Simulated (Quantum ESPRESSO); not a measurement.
# Moments of CrWO4 from a parallel start

Aim: the moments that CrWO4 holds when they start parallel.

Calculated with Quantum ESPRESSO 7.5; PBE with U = 2.8 eV on Cr d (ortho-atomic projectors); plane waves with GBRV 1.5 PBE potentials, no spin-orbit coupling.

### 1. Set-up

The structure is orthorhombic, space group Cmmm (No. 65). The conventional cell has a = 6.473 Å, b = 6.708 Å, c = 2.924 Å, α = 90.00°, β = 90.00°, γ = 90.00°. Nearest to Cr lie 6 O at 1.97 to 1.98 Å. Nearest to W lie 6 O at 1.91 to 2.01 Å. O has 1 Cr at 1.98 Å and 2 W at 2.01 Å nearest. O has 1 W at 1.91 Å and 2 Cr at 1.97 Å nearest. Farther neighbours and most contacts between anions are not listed.

The cell comes from Materials Project 2023-11-01, a database of computed structures, and need not be the stable phase.

### 2. Start 1: ferro +

The signs are those of the starting moments on the seeded atoms, the atoms that are given a moment.

pw.in reads:

```
&CONTROL
  calculation = 'scf'
  prefix = 'pwscf'
  outdir = './tmp'
  pseudo_dir = './pseudo'
  disk_io = 'nowf'
  tprnfor = .true.
  tstress = .true.
/
&SYSTEM
  ibrav = 0
  celldm(1) = 8
  nat = 6
  ntyp = 3
  ecutwfc = 40
  ecutrho = 280
  nbnd = 38
  occupations = 'smearing'
  smearing = 'fd'
  degauss = 0.00734986
  nspin = 2
  starting_magnetization(1) = 0.2143
  starting_magnetization(2) = 0
  starting_magnetization(3) = 0
/
&ELECTRONS
  conv_thr = 1.2d-08
  electron_maxstep = 150
  mixing_beta = 0.3
/
ATOMIC_SPECIES
Cr     51.9961 cr_pbe_v1.5.uspp.F.UPF
W     183.8400 w_pbe_v1.2.uspp.F.UPF
O      15.9990 o_pbe_v1.2.uspp.F.UPF
CELL_PARAMETERS alat
   0.7644691535557   -0.7922906183395    0.0000000000000
   0.7644691535557    0.7922906183395    0.0000000000000
   0.0000000000000    0.0000000000000    0.6905809338688
ATOMIC_POSITIONS crystal
Cr      0.5000000000    0.5000000000    0.5000000000
W       0.0000000000    0.0000000000    0.0000000000
O       0.7953028200    0.2046971700    0.5000000000
O       0.2046971700    0.7953028200    0.5000000000
O       0.7049335500    0.7049335500    0.0000000000
O       0.2950664500    0.2950664500    0.0000000000
K_POINTS automatic
8 8 8 0 0 0
HUBBARD {ortho-atomic}
U Cr-3d 2.8000
```

On the command line:

```sh
$ OMP_NUM_THREADS=1 mpirun -n 2 pw.x -nk 2 -in pw.in > pw.out
```

What it wrote:

```text
Program PWSCF v.7.5 starts

     Message from routine setup:
     using ibrav=0 with symmetry is DISCOURAGED, use correct ibrav instead

     K-points division:     npool     =       2
     Subspace diagonalization in iterative solution of the eigenvalue problem:

     G-vector sticks info
     --------------------
     sticks:   dense  smooth     PW     G-vecs:    dense   smooth      PW
     Sum        1729     985    303                33905    14599    2567

     Using Slab Decomposition

     bravais-lattice index     =            0
     lattice parameter (alat)  =       8.0000  a.u.
     unit-cell volume          =     428.3108 (a.u.)^3
     number of atoms/cell      =            6
     number of atomic types    =            3
     number of electrons       =        52.00
     number of Kohn-Sham states=           38
     kinetic-energy cutoff     =      40.0000  Ry
     charge density cutoff     =     280.0000  Ry
     scf convergence threshold =      1.2E-08
     mixing beta               =       0.3000
     number of iterations used =            8  plain     mixing
     Exchange-correlation= SLA  PW   PBE  PBE
                           (   1   4   3   4   0   0   0)
     Hubbard projectors: ortho-atomic
     Hubbard parameters of DFT+U (Dudarev formulation) in eV:
     U(Cr-3d) =  2.8000

     Internal variables: lda_plus_u =T, lda_plus_u_kind = 0

     Internal variables: orbital_resolved =F, hub_pot_fix =F, apply_U = F

     celldm(1)=   8.000000  celldm(2)=   0.000000  celldm(3)=   0.000000
     celldm(4)=   0.000000  celldm(5)=   0.000000  celldm(6)=   0.000000

     crystal axes: (cart. coord. in units of alat)
               a(1) = (   0.764469  -0.792291   0.000000 )
               a(2) = (   0.764469   0.792291   0.000000 )
               a(3) = (   0.000000   0.000000   0.690581 )

     reciprocal axes: (cart. coord. in units 2 pi/alat)
               b(1) = (  0.654049 -0.631082  0.000000 )
               b(2) = (  0.654049  0.631082 -0.000000 )
               b(3) = ( -0.000000  0.000000  1.448056 )

     PseudoPot. # 1 for Cr read from file:
     cr_pbe_v1.5.uspp.F.UPF
     Pseudo is Ultrasoft + core correction, Zval = 14.0
     Generated by new atomic code, or converted to UPF format
     Using radial grid of  857 points,  6 beta functions with:
                l(1) =   0
                l(2) =   0
                l(3) =   1
                l(4) =   1
                l(5) =   2
                l(6) =   2
     Q(r) pseudized with  8 coefficients,  rinner =    0.950   0.950   0.950
                                                       0.950   0.950

     PseudoPot. # 2 for W  read from file:
     w_pbe_v1.2.uspp.F.UPF
     Pseudo is Ultrasoft + core correction, Zval = 14.0
     Generated by new atomic code, or converted to UPF format
     Using radial grid of  923 points,  8 beta functions with:
                l(1) =   0
                l(2) =   0
                l(3) =   0
                l(4) =   1
                l(5) =   1
                l(6) =   2
                l(7) =   2
                l(8) =   3
     Q(r) pseudized with  6 coefficients,  rinner =    1.350   1.350   1.350
                                                       1.350   1.350   1.350
                                                       1.350

     PseudoPot. # 3 for O  read from file:
     o_pbe_v1.2.uspp.F.UPF
     Pseudo is Ultrasoft + core correction, Zval =  6.0
     Generated by new atomic code, or converted to UPF format
     Using radial grid of  737 points,  5 beta functions with:
                l(1) =   0
                l(2) =   0
                l(3) =   1
                l(4) =   1
                l(5) =   2
     Q(r) pseudized with  8 coefficients,  rinner =    0.900   0.900   0.900
                                                       0.900   0.900

     atomic species   valence    mass     pseudopotential
     Cr               14.00    51.99610     Cr( 1.00)
     W                14.00   183.84000     W ( 1.00)
     O                 6.00    15.99900     O ( 1.00)

     Starting magnetic structure
     atomic species   magnetization
     Cr              0.214
     W               0.000
     O               0.000

      8 Sym. Ops., with inversion, found

   Cartesian axes

     site n.     atom                  positions (alat units)
         1        Cr     tau(   1) = (   0.7644692   0.0000000   0.3452905  )
         2        W      tau(   2) = (   0.0000000   0.0000000   0.0000000  )
         3        O      tau(   3) = (   0.7644691  -0.4679313   0.3452905  )
         4        O      tau(   4) = (   0.7644691   0.4679313   0.3452905  )
         5        O      tau(   5) = (   1.0777999   0.0000000   0.0000000  )
         6        O      tau(   6) = (   0.4511384   0.0000000   0.0000000  )

     number of k points=   105  Fermi-Dirac smearing, width (Ry)=  0.0073

     Number of k-points >= 100: set verbosity='high' to print them.

     Dense  grid:    33905 G-vectors     FFT dimensions: (  48,  48,  30)

     Smooth grid:    14599 G-vectors     FFT dimensions: (  36,  36,  24)

     Check: negative core charge=   -0.000004
     Generating pointlists ...
     new r_m :   0.1923 (alat units)  1.5387 (a.u.) for type    1
     new r_m :   0.1861 (alat units)  1.4888 (a.u.) for type    2
     new r_m :   0.1861 (alat units)  1.4888 (a.u.) for type    3

     Initial potential from superposition of free atoms

     starting charge      50.8996, renormalised to      52.0000

     negative rho (up, down):  3.333E-02 3.290E-02

     STARTING HUBBARD OCCUPATIONS:

     =================== HUBBARD OCCUPATIONS ===================
     ------------------------ ATOM    1 ------------------------
     Tr[ns(  1)] (up, down, total) =   3.40000  0.00000  3.40000
     Atomic magnetic moment for atom   1 =   3.40000
     [... lines left out ...]
     Number of occupied Hubbard levels =    3.4000

     Atomic wfc used for Hubbard projectors are orthogonalized

     Starting wfcs are   39 randomized atomic wfcs

     Self-consistent Calculation

     iteration #  1     ecut=    40.00 Ry     beta= 0.30
     Davidson diagonalization with overlap
     ethr =  1.00E-02,  avg # of iterations =  4.7

     =================== HUBBARD OCCUPATIONS ===================
     ------------------------ ATOM    1 ------------------------
     Tr[ns(  1)] (up, down, total) =   4.20871  0.43285  4.64156
     Atomic magnetic moment for atom   1 =   3.77586
     [... lines left out ...]
     Number of occupied Hubbard levels =    4.6416

     negative rho (up, down):  3.205E-02 3.280E-02

     total energy              =    -463.13396195 Ry
     estimated scf accuracy    <       3.45990222 Ry

     total magnetization       =     4.00 Bohr mag/cell
     absolute magnetization    =     4.04 Bohr mag/cell

     iteration #  2     ecut=    40.00 Ry     beta= 0.30
     Davidson diagonalization with overlap
     ethr =  6.65E-03,  avg # of iterations =  2.1

     negative rho (up, down):  3.272E-02 3.340E-02

     total energy              =    -463.09948749 Ry
     estimated scf accuracy    <       5.63393280 Ry

     total magnetization       =     1.27 Bohr mag/cell
     absolute magnetization    =     1.74 Bohr mag/cell

     iteration #  3     ecut=    40.00 Ry     beta= 0.30
     Davidson diagonalization with overlap
     ethr =  6.65E-03,  avg # of iterations =  1.6

     negative rho (up, down):  3.251E-02 3.371E-02

     total energy              =    -463.94641065 Ry
     estimated scf accuracy    <       0.83576412 Ry

     total magnetization       =     3.80 Bohr mag/cell
     absolute magnetization    =     3.91 Bohr mag/cell

     [... further iterations left out ...]

     iteration # 11     ecut=    40.00 Ry     beta= 0.30
     Davidson diagonalization with overlap
     ethr =  2.39E-08,  avg # of iterations =  1.1

     negative rho (up, down):  3.273E-02 3.626E-02

     total energy              =    -464.02036091 Ry
     estimated scf accuracy    <       0.00000251 Ry

     total magnetization       =     3.24 Bohr mag/cell
     absolute magnetization    =     3.45 Bohr mag/cell

     iteration # 12     ecut=    40.00 Ry     beta= 0.30
     Davidson diagonalization with overlap
     ethr =  4.82E-09,  avg # of iterations =  2.0

     negative rho (up, down):  3.273E-02 3.626E-02

     total energy              =    -464.02036191 Ry
     estimated scf accuracy    <       0.00000009 Ry

     total magnetization       =     3.24 Bohr mag/cell
     absolute magnetization    =     3.45 Bohr mag/cell

     iteration # 13     ecut=    40.00 Ry     beta= 0.30
     Davidson diagonalization with overlap
     ethr =  1.72E-10,  avg # of iterations =  3.7

     negative rho (up, down):  3.273E-02 3.626E-02

     total energy              =    -464.02036222 Ry
     estimated scf accuracy    <       0.00000002 Ry

     total magnetization       =     3.24 Bohr mag/cell
     absolute magnetization    =     3.45 Bohr mag/cell

     iteration # 14     ecut=    40.00 Ry     beta= 0.30
     Davidson diagonalization with overlap
     ethr =  3.87E-11,  avg # of iterations =  2.0

     negative rho (up, down):  3.273E-02 3.625E-02

     Magnetic moment per site  (integrated on atomic sphere of radius R)
     atom   1 (R=0.192)  charge= 10.8695  magn=  2.5009
     atom   2 (R=0.186)  charge=  8.3491  magn=  0.1089
     atom   3 (R=0.186)  charge=  5.3422  magn= -0.0109
     atom   4 (R=0.186)  charge=  5.3422  magn= -0.0109
     atom   5 (R=0.186)  charge=  5.3622  magn= -0.0138
     atom   6 (R=0.186)  charge=  5.3622  magn= -0.0138

     End of self-consistent calculation

     =================== HUBBARD OCCUPATIONS ===================
     ------------------------ ATOM    1 ------------------------
     Tr[ns(  1)] (up, down, total) =   3.59400  0.53761  4.13161
     Atomic magnetic moment for atom   1 =   3.05639
     [... lines left out ...]
     Number of occupied Hubbard levels =    4.1316

     Number of k-points >= 100: set verbosity='high' to print the bands.

     the Fermi energy is    12.8721 ev

!    total energy              =    -464.02036248 Ry
     estimated scf accuracy    <          3.5E-09 Ry
     smearing contrib. (-TS)   =      -0.00224107 Ry
     internal energy E=F+TS    =    -464.01812141 Ry

     The total energy is F=E-TS. E is the sum of the following terms:
     one-electron contribution =    -159.09292686 Ry
     hartree contribution      =     107.01546203 Ry
     xc contribution           =     -93.04360037 Ry
     ewald contribution        =    -318.99508894 Ry
     Hubbard energy            =       0.09803273 Ry

     total magnetization       =     3.24 Bohr mag/cell
     absolute magnetization    =     3.45 Bohr mag/cell

     convergence has been achieved in  14 iterations

     negative rho (up, down):  3.273E-02 3.625E-02

     Forces acting on atoms (cartesian axes, Ry/au):

     atom    1 type  1   force =     0.00000000    0.00000000    0.00000000
     atom    2 type  2   force =     0.00000000    0.00000000    0.00000000
     atom    3 type  3   force =     0.00000000    0.00063713    0.00000000
     atom    4 type  3   force =    -0.00000000   -0.00063713    0.00000000
     atom    5 type  3   force =     0.00324987    0.00000000    0.00000000
     atom    6 type  3   force =    -0.00324987    0.00000000    0.00000000

     Total force =     0.004683     Total SCF correction =     0.000081

     Computing stress (Cartesian axis) and pressure

     negative rho (up, down):  3.273E-02 3.625E-02
          total   stress  (Ry/bohr**3)                   (kbar)     P=       65.79
   0.00042057   0.00000000   0.00000000           61.87        0.00        0.00
   0.00000000   0.00047323   0.00000000            0.00       69.62        0.00
   0.00000000   0.00000000   0.00044798            0.00        0.00       65.90

=------------------------------------------------------------------------------=
   JOB DONE.
=------------------------------------------------------------------------------=
```

It took 2.9 min on 2 MPI ranks of Arm Neoverse V2, shared host; peak memory 0.65 GiB.

Spin moment in the atom's sphere by atom:

```
atom  spin moment in the atom's sphere (μB)
 Cr1                                   2.50
  W2                                   0.11
  O3                                  -0.01
  O4                                  -0.01
  O5                                  -0.01
  O6                                  -0.01
```

Numbers from this step:

- smearing term TS: 0.03049 eV
- pressure: 6.579 GPa
- magnetization: 3.244 μB
- absolute magnetization: 3.445 μB
- final state: ferromagnetic

(Continued in part 2 of 2.)

[Logs and program files are shortened in this print: banners, set-up blocks, solver, clock and traceback lines can be left out without a mark of their own.]

[Logs are printed without paths, hosts, clocks, repeated set-up lines and the standing remarks that a program may print on its own settings, such as how far it seeks lower states.]

[Hosts, paths, dates, database ids (printed as entryN), source tags and the programs' standing remarks are cut or masked in the printed files.]

[Where a cell is said to come from a database of computed structures, the database is the Materials Project.]
